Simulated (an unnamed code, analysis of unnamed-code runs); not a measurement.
Computed results, one entry a study.

Li2ZnCl4 (Fd-3m):Cl_i (−1), core-level shifts. The cell holds 57 atoms: 16 Li, 8 Zn and 33 Cl. Its edges and angles: a = 10.232 Å, b = 10.232 Å, c = 10.232 Å, α = 90.0°, β = 90.0°, γ = 90.0°. It derives from Li2ZnCl4 (space group Fd-3m). Nearest the centre at fractional (0.125, 0.409, 0.341): Cl57 at 0.61 Å, Zn18 at 2.17 Å, Zn21 at 2.25 Å, Cl33 at 2.72 Å, Cl46 at 2.85 Å, Li10 at 2.88 Å, Cl41 at 2.92 Å, Cl53 at 2.96 Å. The calculation used plane-wave PAW DFT, PBEsol; single point of a charged defect supercell with a full core hole on one atom; PAW set soft_1 (and 1 further level or step) in the unnamed code and analysis of the unnamed code runs 0.2.0, with cutoff 420 eV, 1×1×1 k-mesh, smearing width 0.01 eV, host energy dense -1134.41 eV/atom, host miss at planned k 0.00644453 eV/atom, planned k 1x1x1 Gamma-centred, hole atom 45, distance 2.846 Å, PAW set soft 1, cell from the host's, relaxed in a run of its own in one of its runs. The shift of Cl 2p on Cl46, 2.8 Å from the centre is -0.62 eV, the shift of Cl 2p on Cl57, 0.6 Å from the centre is -0.58 eV and the shift of Zn 2p on Zn18, 2.2 Å from the centre is -0.23 eV. The shift of Zn 2p on Zn21, 2.2 Å from the centre is -0.20 eV. It took 7 runs, 1.7 min in all on 4 threads of Arm Neoverse V2, shared host (the runs of this entry). The largest shift is -0.62 eV, on Cl46: a lower binding energy, as for an atom that has gained charge or whose hole is screened by the defect's electrons. Total-energy differences hold the final-state screening. The far atom is only some ångströms off, so it stands for the bulk roughly; holes see their images. One k-point samples the zone, so gaps and level spacings can miss the band edges. Keep in mind: sampling at the zone centre alone can move energies of charged and open-shell states by tenths of an eV or more in cells of this size; PBEsol makes the gap too small and tends to spread out bound carriers.

[Hosts, paths, dates, database ids (printed as entryN), source tags and the programs' standing remarks are cut or masked in the printed files.]
